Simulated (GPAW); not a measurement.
## CdS (Hawleyite, F-43m): the S K absorption edge

How does the S K edge of CdS (Hawleyite, F-43m) move when the bonds are compressed or stretched?

Main program and level: GPAW 26.7.0; X-ray absorption from dipole matrix elements to empty bands, plane-wave PAW PBE.

Report form: the programs' logs are mostly left out.

### 1. The structure

The structure is cubic, space group F-43m (No. 216). Conventional cell: a = 5.833 Å, b = 5.833 Å, c = 5.833 Å, α = 90.00°, β = 90.00°, γ = 90.00°. Nearest to Cd lie 4 S at 2.53 Å. Nearest to S lie 4 Cd at 2.53 Å. Farther neighbours and most contacts between anions are not listed.

Coordinates:

```cif
data_structure
_symmetry_space_group_name_H-M 'P 1'
_symmetry_Int_Tables_number 1
_cell_length_a 4.1246
_cell_length_b 4.1246
_cell_length_c 4.1246
_cell_angle_alpha 60.000
_cell_angle_beta 60.000
_cell_angle_gamma 60.000
_cell_volume 49.62
loop_
_atom_site_label
_atom_site_type_symbol
_atom_site_fract_x
_atom_site_fract_y
_atom_site_fract_z
_atom_site_occupancy
Cd1 Cd 0.00000 0.00000 0.00000 1
S2 S 0.75000 0.75000 0.75000 1
```

### 2. Ground state of the crystal

The ground state comes first: it tells whether the system has a gap, which decides how the excited electron is treated.

The input, scf.py:

```python
import numpy as np
from ase import Atoms
from ase.parallel import parprint, paropen
from gpaw import GPAW, PW, FermiDirac, Mixer, MixerDif, setup_paths
from gpaw.test import gen
setup_paths.insert(0, '.')
gen('S', name='nch1s', xcname='PBE', corehole=(1, 0, 0), write_xml=True)
from gpaw.mpi import world
world.barrier()

atoms = Atoms('CdS',
    cell=[[0, 2.9165, 2.9165],
     [2.9165, 0, 2.9165],
     [2.9165, 2.9165, 0]],
    scaled_positions=[[0, 0, 0],
     [0.75, 0.75, 0.75]],
    pbc=True)
atoms.calc = calc = GPAW(legacy_gpaw=True, mode=PW(430), xc='PBE', setups={1: 'nch1s'},
    kpts={'size': (7, 7, 7), 'gamma': True}, occupations=FermiDirac(0.05),
    charge=0, mixer=Mixer(0.1, 5, 50), maxiter=150,
    convergence={'density': 0.0001}, txt='scf.txt')
energy = atoms.get_potential_energy() + calc.get_reference_energy()
ef = calc.get_fermi_level()
out = dict(energy=energy, fermi=ef, forces=atoms.get_forces().tolist())
parprint(f'all-electron energy {energy:.4f} eV, Fermi level {ef:.4f} eV')
ev = np.array([[calc.get_eigenvalues(k, s) for k in range(len(calc.get_ibz_k_points()))] for s in range(calc.get_number_of_spins())])
out['homo'], out['lumo'], out['counts'] = ev[ev < ef].max(), ev[ev > ef].min(), sorted(set((ev < ef).sum((0, 2)).tolist()))
out['filled'] = (ev[:, 0] < ef).sum(1).tolist()
import json
with paropen('out.json', 'w') as f:
    json.dump(out, f)
```

Launch:

```
> OMP_NUM_THREADS=1 mpirun -n 2 gpaw python scf.py
```

The job ended after 4.8 s (2 MPI ranks of Arm Neoverse V1, shared host; peak memory 0.16 GiB).

The mesh shows a gap of 1.13 eV, so the hole is first treated in a charged cell, without the excited electron.

### 3. Reference energy of the supercell

The photon energy needs a difference of total energies, so the cell and mesh of the coming hole run are first run without a hole.

scf.py, as its differences from that of step 2:

```diff
@@ -10,11 +10,17 @@
 
-atoms = Atoms('CdS',
-    cell=[[0, 2.9165, 2.9165],
-     [2.9165, 0, 2.9165],
-     [2.9165, 2.9165, 0]],
+atoms = Atoms('Cd4S4',
+    cell=[[0, -5.833, 0],
+     [-5.833, 0, 0],
+     [0, 0, -5.833]],
     scaled_positions=[[0, 0, 0],
-     [0.75, 0.75, 0.75]],
+     [0.5, 0, 0.5],
+     [0, 0.5, 0.5],
+     [0.5, 0.5, 0],
+     [0.25, 0.25, 0.25],
+     [0.75, 0.25, 0.75],
+     [0.25, 0.75, 0.75],
+     [0.75, 0.75, 0.25]],
     pbc=True)
-atoms.calc = calc = GPAW(legacy_gpaw=True, mode=PW(430), xc='PBE', setups={1: 'nch1s'},
-    kpts={'size': (7, 7, 7), 'gamma': True}, occupations=FermiDirac(0.05),
+atoms.calc = calc = GPAW(legacy_gpaw=True, mode=PW(430), xc='PBE', setups={4: 'nch1s'},
+    kpts={'size': (3, 3, 3), 'gamma': True}, occupations=FermiDirac(0.02),
     charge=0, mixer=Mixer(0.1, 5, 50), maxiter=150,
```

The job ended after 14 s (2 MPI ranks; peak memory 0.22 GiB; 29 s of CPU time).

Reference energy: -652148.013 eV with the cores included.

### 4. Spectrum with FCH, S atom 2

The holes are 5.8 Å apart. In GPAW the data set carries the hole's charge, so charge=0 means a charged cell and charge=-1 a neutral one. The excited electron is left out and a uniform background balances the charge. After the field has converged, empty bands are computed with the density fixed and the dipole matrix elements are summed.

The absorber has 4 Cd at 2.53 Å (tetrahedral, site symmetry -43m).

The input, xas.py:

```python
import numpy as np
from ase import Atoms
from ase.parallel import parprint, paropen
from gpaw import GPAW, PW, FermiDirac, Mixer, MixerDif, setup_paths
from gpaw.test import gen
setup_paths.insert(0, '.')
gen('S', name='fch1s', xcname='PBE', corehole=(1, 0, 1), write_xml=True)
from gpaw.mpi import world
world.barrier()

atoms = Atoms('Cd4S4',
    cell=[[0, -5.833, 0],
     [-5.833, 0, 0],
     [0, 0, -5.833]],
    scaled_positions=[[0, 0, 0],
     [0.5, 0, 0.5],
     [0, 0.5, 0.5],
     [0.5, 0.5, 0],
     [0.25, 0.25, 0.25],
     [0.75, 0.25, 0.75],
     [0.25, 0.75, 0.75],
     [0.75, 0.75, 0.25]],
    pbc=True)
atoms.calc = calc = GPAW(legacy_gpaw=True, mode=PW(430), xc='PBE', setups={4: 'fch1s'},
    kpts={'size': (3, 3, 3), 'gamma': True}, occupations=FermiDirac(0.02),
    charge=0, mixer=Mixer(0.1, 5, 50), maxiter=150,
    convergence={'density': 0.0001}, txt='scf.txt')
energy = atoms.get_potential_energy() + calc.get_reference_energy()
ef = calc.get_fermi_level()
out = dict(energy=energy, fermi=ef, forces=atoms.get_forces().tolist())
parprint(f'all-electron energy {energy:.4f} eV, Fermi level {ef:.4f} eV')
ev = np.array([[calc.get_eigenvalues(k, s) for k in range(len(calc.get_ibz_k_points()))] for s in range(calc.get_number_of_spins())])
out['homo'], out['lumo'], out['counts'] = ev[ev < ef].max(), ev[ev > ef].min(), sorted(set((ev < ef).sum((0, 2)).tolist()))
out['filled'] = (ev[:, 0] < ef).sum(1).tolist()

from ase.units import Ha
from gpaw.xas import dipole_matrix_elements
nb = int(calc.get_number_of_electrons() / 2) + 121
top, nb = nb, nb + 8 + nb // 12
nscf = calc.fixed_density(kpts={'size': (4, 4, 4), 'gamma': True}, nbands=nb,
    convergence={'bands': top, 'eigenstates': 1e-5}, maxiter=60, txt='nscf.txt')
cell = atoms.cell.array
ops = [cell.T @ U.T @ np.linalg.inv(cell.T) for U in nscf.wfs.kd.symmetry.op_scc]
filled = [36]  # bands filled in the ground state, by spin
E = np.arange(-6, 34, 0.1)
fwhm = np.interp(E, [4, 25], [0.9, 3.5])
Y, X, zero, highest = 0, 0, 1e9, 1e9
for spin in range(nscf.get_number_of_spins()):
    wfs = nscf.wfs
    A = dipole_matrix_elements(wfs.setups[4])
    eps = np.zeros((wfs.kd.nibzkpts, nb))
    d = np.zeros((3, A.shape[1], wfs.kd.nibzkpts, nb), complex)
    for kpt in wfs.kpt_u:
        if kpt.s == spin and 4 in kpt.P_ani:
            eps[kpt.k] = kpt.eps_n * Ha
            d[:, :, kpt.k] = (kpt.weight * wfs.nspins / 2) ** 0.5 * np.inner(A, kpt.P_ani[4])
    world.sum(eps)
    world.sum(d)
    T = np.einsum('amkn,bmkn->abkn', d, d.conj()).real
    T = sum(np.einsum('ai,ijkn,bj->abkn', R, T, R) for R in ops) / len(ops)
    empty = np.ones_like(eps, bool) & (np.arange(nb) >= filled[spin])
    zero, highest = min(zero, eps[empty].min()), min(highest, eps[:, top - 1].min())
    lines = [(eps, T, empty)] if spin == 0 else lines + [(eps, T, empty)]
for eps, T, empty in lines:
    f = np.einsum('aakn->akn', T).reshape(3, -1)
    x = eps.ravel() - zero
    w = np.interp(x, E, fwhm) / 2.35482
    g = np.exp(-0.5 * ((E[:, None] - x) / w) ** 2) / (w * (2 * np.pi) ** 0.5)
    Y = Y + (f * empty.ravel()) @ g.T
    X = X + (f * ~empty.ravel()) @ g.T
out.update(E=E.round(2).tolist(), xas=Y.tolist(), xes=X.tolist(), zero=zero, valid=highest - zero, nk=len(eps), nb=nb)
for i in range(0, len(E), 10):
    parprint(f'{E[i]:7.2f}', *(f'{v:10.3e}' for v in Y[:, i]))
import json
with paropen('out.json', 'w') as f:
    json.dump(out, f)
```

Launch:

```
> OMP_NUM_THREADS=1 mpirun -n 2 gpaw python xas.py
```

It took 2.3 min on 2 MPI ranks; peak memory 0.36 GiB; 4.7 min of CPU time.

The S K spectrum, S atom 2, full core hole (charged cell) (energy from the lowest empty level; intensity scaled to a mean of 1 over the first 20 eV):

```csv
E (eV),intensity
-2.0,0.00
-1.0,0.00
0.0,0.00
1.0,0.20
2.0,0.79
3.0,1.95
4.0,1.76
5.0,1.28
6.0,1.54
7.0,1.45
8.0,1.22
9.0,0.64
10.0,0.49
11.0,0.43
12.0,0.70
13.0,1.11
14.0,1.39
15.0,1.35
16.0,1.06
17.0,0.78
18.0,0.66
19.0,0.67
20.0,0.76
21.0,0.83
22.0,0.87
23.0,0.99
24.0,1.17
25.0,1.29
26.0,1.29
27.0,1.23
28.0,1.12
29.0,1.05
30.0,1.06
31.0,1.08
32.0,1.07
```

Main maxima below 24 eV (height): 3.4 eV (2.30), 6.1 eV (1.55), 7.4 eV (1.55) and 14.4 eV (1.41). A K edge sees empty p states on the absorber.

The hole costs E(hole) − E(ground) = 2477.78 eV, and the lowest empty level of the hole cell on the spectrum's mesh lies at 4.49 eV, which puts the zero at 2482.26 eV. One term is added: -16.94 eV, since the hole is spin-paired here and a spin-polarised one costs that much less in the free atom (computed apart). The photon energy is then 2465.32 eV. The functional and the charged cell's background leave an error of a few eV in such absolute values.

### 5. Reference energy of the supercell

The cell changes for the next run, so it gets a reference energy of its own.

The cell differs from the one that the last finished run ended in (a 5.833 → 5.652 Å, b 5.833 → 5.652 Å, c 5.833 → 5.652 Å).

scf.py, as its differences from that of step 3:

```diff
@@ -11,5 +11,5 @@
 atoms = Atoms('Cd4S4',
-    cell=[[0, -5.833, 0],
-     [-5.833, 0, 0],
-     [0, 0, -5.833]],
+    cell=[[0, -5.65248095, 0],
+     [-5.65248095, 0, 0],
+     [0, 0, -5.65248095]],
     scaled_positions=[[0, 0, 0],
```

Launch:

```
> OMP_NUM_THREADS=1 mpirun -n 2 gpaw python scf.py
```

Elapsed: 15 s, on 2 MPI ranks; peak memory 0.22 GiB; 30 s of CPU time.

Reference energy: -652147.328 eV with the cores included.

### 6. Spectrum with FCH, S atom 2

Shorter bonds are expected to push antibonding states and scattering resonances up, and longer ones down; the cell is scaled to test that.

Changed against the first core-hole run: volume scale from 1 to 0.91.

xas.py, as its differences from that of step 4:

```diff
@@ -11,5 +11,5 @@
 atoms = Atoms('Cd4S4',
-    cell=[[0, -5.833, 0],
-     [-5.833, 0, 0],
-     [0, 0, -5.833]],
+    cell=[[0, -5.65248095, 0],
+     [-5.65248095, 0, 0],
+     [0, 0, -5.65248095]],
     scaled_positions=[[0, 0, 0],
@@ -37,3 +37,3 @@
 from gpaw.xas import dipole_matrix_elements
-nb = int(calc.get_number_of_electrons() / 2) + 121
+nb = int(calc.get_number_of_electrons() / 2) + 110
 top, nb = nb, nb + 8 + nb // 12
```

Launch:

```
> OMP_NUM_THREADS=1 mpirun -n 2 gpaw python xas.py
```

Run time: 2 min. Hardware: 2 MPI ranks; peak memory 0.34 GiB; 4.1 min of CPU time.

```csv
E (eV),first run,this run
-2.0,0.00,0.00
-1.0,0.00,0.00
0.0,0.00,0.00
1.0,0.20,0.19
2.0,0.79,0.67
3.0,1.95,1.77
4.0,1.76,2.08
5.0,1.28,1.27
6.0,1.54,1.59
7.0,1.45,1.45
8.0,1.22,1.20
9.0,0.64,0.62
10.0,0.49,0.55
11.0,0.43,0.49
12.0,0.70,0.66
13.0,1.11,0.99
14.0,1.39,1.26
15.0,1.35,1.33
16.0,1.06,1.20
17.0,0.78,0.91
18.0,0.66,0.69
19.0,0.67,0.63
20.0,0.76,0.67
21.0,0.83,0.74
22.0,0.87,0.78
23.0,0.99,0.81
24.0,1.17,0.93
25.0,1.29,1.13
26.0,1.29,1.27
27.0,1.23,1.31
28.0,1.12,1.27
29.0,1.05,1.17
30.0,1.06,1.06
31.0,1.08,1.04
32.0,1.07,1.06
```

Against the first run the r.m.s. difference is 11 %. The highest intensity below 16 eV goes from 3.4 eV (2.30) to 3.8 eV (2.13).

The photon energy of the zero moves by +0.38 eV.

### 7. Supercell without a hole, the energy reference

The cell differs from the one that the last finished run ended in (a 5.652 → 5.714 Å, b 5.652 → 5.714 Å, c 5.652 → 5.714 Å).

scf.py, as its differences from that of step 5:

```diff
@@ -11,5 +11,5 @@
 atoms = Atoms('Cd4S4',
-    cell=[[0, -5.65248095, 0],
-     [-5.65248095, 0, 0],
-     [0, 0, -5.65248095]],
+    cell=[[0, -5.71392577, 0],
+     [-5.71392577, 0, 0],
+     [0, 0, -5.71392577]],
     scaled_positions=[[0, 0, 0],
```

Launch:

```
> OMP_NUM_THREADS=1 mpirun -n 2 gpaw python scf.py
```

The job ended after 14 s (2 MPI ranks; peak memory 0.22 GiB).

Reference energy: -652147.646 eV with the cores included.

### 8. Spectrum with FCH, S atom 2

Changed against the first core-hole run: volume scale from 1 to 0.94.

xas.py, as its differences from that of step 6:

```diff
@@ -11,5 +11,5 @@
 atoms = Atoms('Cd4S4',
-    cell=[[0, -5.65248095, 0],
-     [-5.65248095, 0, 0],
-     [0, 0, -5.65248095]],
+    cell=[[0, -5.71392577, 0],
+     [-5.71392577, 0, 0],
+     [0, 0, -5.71392577]],
     scaled_positions=[[0, 0, 0],
@@ -37,3 +37,3 @@
 from gpaw.xas import dipole_matrix_elements
-nb = int(calc.get_number_of_electrons() / 2) + 110
+nb = int(calc.get_number_of_electrons() / 2) + 114
 top, nb = nb, nb + 8 + nb // 12
```

Launch:

```
> OMP_NUM_THREADS=1 mpirun -n 2 gpaw python xas.py
```

Run time: 2.2 min. Hardware: 2 MPI ranks; peak memory 0.34 GiB; 4.3 min of CPU time.

```csv
E (eV),first run,this run
-2.0,0.00,0.00
-1.0,0.00,0.00
0.0,0.00,0.00
1.0,0.20,0.19
2.0,0.79,0.71
3.0,1.95,1.82
4.0,1.76,1.99
5.0,1.28,1.27
6.0,1.54,1.57
7.0,1.45,1.45
8.0,1.22,1.21
9.0,0.64,0.63
10.0,0.49,0.53
11.0,0.43,0.46
12.0,0.70,0.67
13.0,1.11,1.03
14.0,1.39,1.31
15.0,1.35,1.35
16.0,1.06,1.16
17.0,0.78,0.86
18.0,0.66,0.68
19.0,0.67,0.64
20.0,0.76,0.70
21.0,0.83,0.78
22.0,0.87,0.81
23.0,0.99,0.86
24.0,1.17,1.02
25.0,1.29,1.20
26.0,1.29,1.30
27.0,1.23,1.30
28.0,1.12,1.22
29.0,1.05,1.11
30.0,1.06,1.04
31.0,1.08,1.05
32.0,1.07,1.07
```

The scaled spectrum changes by 7 % r.m.s. The highest intensity below 16 eV goes from 3.4 eV (2.30) to 3.6 eV (2.16).

The photon energy of the zero moves by +0.25 eV.

### 9. Reference energy of the supercell

The cell differs from the one that the last finished run ended in (a 5.714 → 6.003 Å, b 5.714 → 6.003 Å, c 5.714 → 6.003 Å).

scf.py, as its differences from that of step 7:

```diff
@@ -11,5 +11,5 @@
 atoms = Atoms('Cd4S4',
-    cell=[[0, -5.71392577, 0],
-     [-5.71392577, 0, 0],
-     [0, 0, -5.71392577]],
+    cell=[[0, -6.00298801, 0],
+     [-6.00298801, 0, 0],
+     [0, 0, -6.00298801]],
     scaled_positions=[[0, 0, 0],
```

Launch:

```
> OMP_NUM_THREADS=1 mpirun -n 2 gpaw python scf.py
```

Wall time 16 s (2 MPI ranks); peak memory 0.23 GiB.

Reference energy: -652148.024 eV with the cores included.

### 10. Spectrum with FCH, S atom 2

Changed against the first core-hole run: volume scale from 1 to 1.09.

xas.py, as its differences from that of step 8:

```diff
@@ -11,5 +11,5 @@
 atoms = Atoms('Cd4S4',
-    cell=[[0, -5.71392577, 0],
-     [-5.71392577, 0, 0],
-     [0, 0, -5.71392577]],
+    cell=[[0, -6.00298801, 0],
+     [-6.00298801, 0, 0],
+     [0, 0, -6.00298801]],
     scaled_positions=[[0, 0, 0],
@@ -37,3 +37,3 @@
 from gpaw.xas import dipole_matrix_elements
-nb = int(calc.get_number_of_electrons() / 2) + 114
+nb = int(calc.get_number_of_electrons() / 2) + 131
 top, nb = nb, nb + 8 + nb // 12
```

Launch:

```
> OMP_NUM_THREADS=1 mpirun -n 2 gpaw python xas.py
```

Elapsed: 2.8 min, on 2 MPI ranks; peak memory 0.38 GiB.

```csv
E (eV),first run,this run
-2.0,0.00,0.00
-1.0,0.00,0.00
0.0,0.00,0.00
1.0,0.20,0.22
2.0,0.79,0.92
3.0,1.95,2.19
4.0,1.76,1.31
5.0,1.28,1.30
6.0,1.54,1.50
7.0,1.45,1.48
8.0,1.22,1.23
9.0,0.64,0.62
10.0,0.49,0.40
11.0,0.43,0.43
12.0,0.70,0.77
13.0,1.11,1.25
14.0,1.39,1.45
15.0,1.35,1.27
16.0,1.06,0.93
17.0,0.78,0.73
18.0,0.66,0.69
19.0,0.67,0.76
20.0,0.76,0.85
21.0,0.83,0.90
22.0,0.87,1.01
23.0,0.99,1.18
24.0,1.17,1.29
25.0,1.29,1.28
26.0,1.29,1.20
27.0,1.23,1.11
28.0,1.12,1.06
29.0,1.05,1.08
30.0,1.06,1.11
31.0,1.08,1.10
32.0,1.07,1.06
```

Against the first run the r.m.s. difference is 11 %. The highest intensity below 16 eV goes from 3.4 eV (2.30) to 3.3 eV (2.47).

The photon energy of the zero moves by -0.34 eV.

### 11. The volumes side by side

```csv
volume,nearest distance (Å),shift of the zero (eV),maximum 1 (eV above own zero),maximum 2 (eV above own zero),maximum 3 (eV above own zero),maximum 4 (eV above own zero)
0.91,2.448,+0.38,3.8,6.1,7.4,14.9
0.94,2.474,+0.25,3.6,6.1,7.4,14.7
1,2.526,+0.00,3.4,6.1,7.4,14.4
1.09,2.599,-0.34,3.3,6.0,7.4,14.0
```

The curves, each shifted by its zero's change so that they share one photon-energy axis, counted from the zero at V × 1:

```csv
E (eV),V × 0.91,V × 0.94,V × 1,V × 1.09
-2.0,0.00,0.00,0.00,0.00
-1.0,0.00,0.00,0.00,0.00
0.0,0.00,0.00,0.00,0.03
1.0,0.07,0.11,0.20,0.36
2.0,0.42,0.50,0.79,1.35
3.0,1.46,1.60,1.95,2.46
4.0,2.11,2.12,1.76,1.05
5.0,1.64,1.44,1.28,1.39
6.0,1.36,1.46,1.54,1.46
7.0,1.43,1.41,1.45,1.56
8.0,1.50,1.42,1.22,0.93
9.0,0.72,0.68,0.64,0.56
10.0,0.58,0.57,0.49,0.36
11.0,0.49,0.46,0.43,0.52
12.0,0.56,0.59,0.70,0.93
13.0,0.86,0.93,1.11,1.36
14.0,1.18,1.26,1.39,1.43
15.0,1.33,1.36,1.35,1.15
16.0,1.27,1.23,1.06,0.84
17.0,1.02,0.93,0.78,0.70
18.0,0.76,0.71,0.66,0.70
19.0,0.64,0.64,0.67,0.80
20.0,0.65,0.68,0.76,0.87
21.0,0.72,0.76,0.83,0.93
22.0,0.77,0.80,0.87,1.07
23.0,0.79,0.84,0.99,1.23
24.0,0.87,0.97,1.17,1.30
25.0,1.06,1.16,1.29,1.26
26.0,1.23,1.29,1.29,1.17
27.0,1.31,1.30,1.23,1.08
28.0,1.29,1.25,1.12,1.06
29.0,1.21,1.14,1.05,1.10
30.0,1.10,1.05,1.06,1.11
31.0,1.04,1.05,1.08,1.09
32.0,1.05,1.07,1.07,1.05
```

### 12. Results

| Property | Result |
| --- | --- |
| absorber and edge | S K, atom 2 of the ground-state input (counted from 1) |
| surroundings | 4 Cd at 2.53 Å (tetrahedral, site symmetry -43m) |
| highest intensity below 16 eV | 3.4 eV above the zero, height 2.30 |
| photon energy of the zero, with the added terms | 2465.3 eV (raw 2482.3 eV; uncertain by a few eV) |

**Reading.** From V × 0.91 to V × 1.09 the nearest distance grows by 0.152 Å and the zero moves by -0.72 eV. Above their own zero, the maxima move from 3.8 to 3.3 eV, from 6.1 to 6.0 eV, from 7.4 to 7.4 eV and from 14.9 to 14.0 eV. The one highest in energy moves most, in the direction that the rule ΔE·R² ≈ constant for scattering resonances gives. The S K edge of atom 2, with 4 Cd at 2.53 Å (tetrahedral, site symmetry -43m), has its highest intensity of the first 16 eV at 3.4 eV above the zero, near 2469 eV in photon energy (uncertain by a few eV), 2.3 times the mean level of the first 20 eV (Gaussian full width 0.9 eV up to 4 eV, rising linearly to 3.5 eV at 25 eV). The holes are only 5.8 Å apart, so the shape is probably not converged with cell size; no larger cell was run here. The mesh is coarse (0.27 Å⁻¹ between points), so small maxima may be mesh ripples. Lifetime broadening is put in by hand, and intensities beyond about 20 eV depend on it and on the partial waves. The structure is a published determination, not relaxed.

[Logs are printed without paths, hosts, clocks, repeated set-up lines and the standing remarks that a program may print on its own settings, such as how far it seeks lower states.]

[Hosts, paths, dates, database ids (printed as entryN), source tags and the programs' standing remarks are cut or masked in the printed files.]

[Lists of maxima count a maximum above −3 eV only where it reaches 4 % of the highest in the window and stands out from its surroundings by 2 % of it (1.5 % where it reaches 55 %); shoulders and weaker maxima are passed over, and of the rest the first, up to two pre-edge ones and the few strongest are named.]
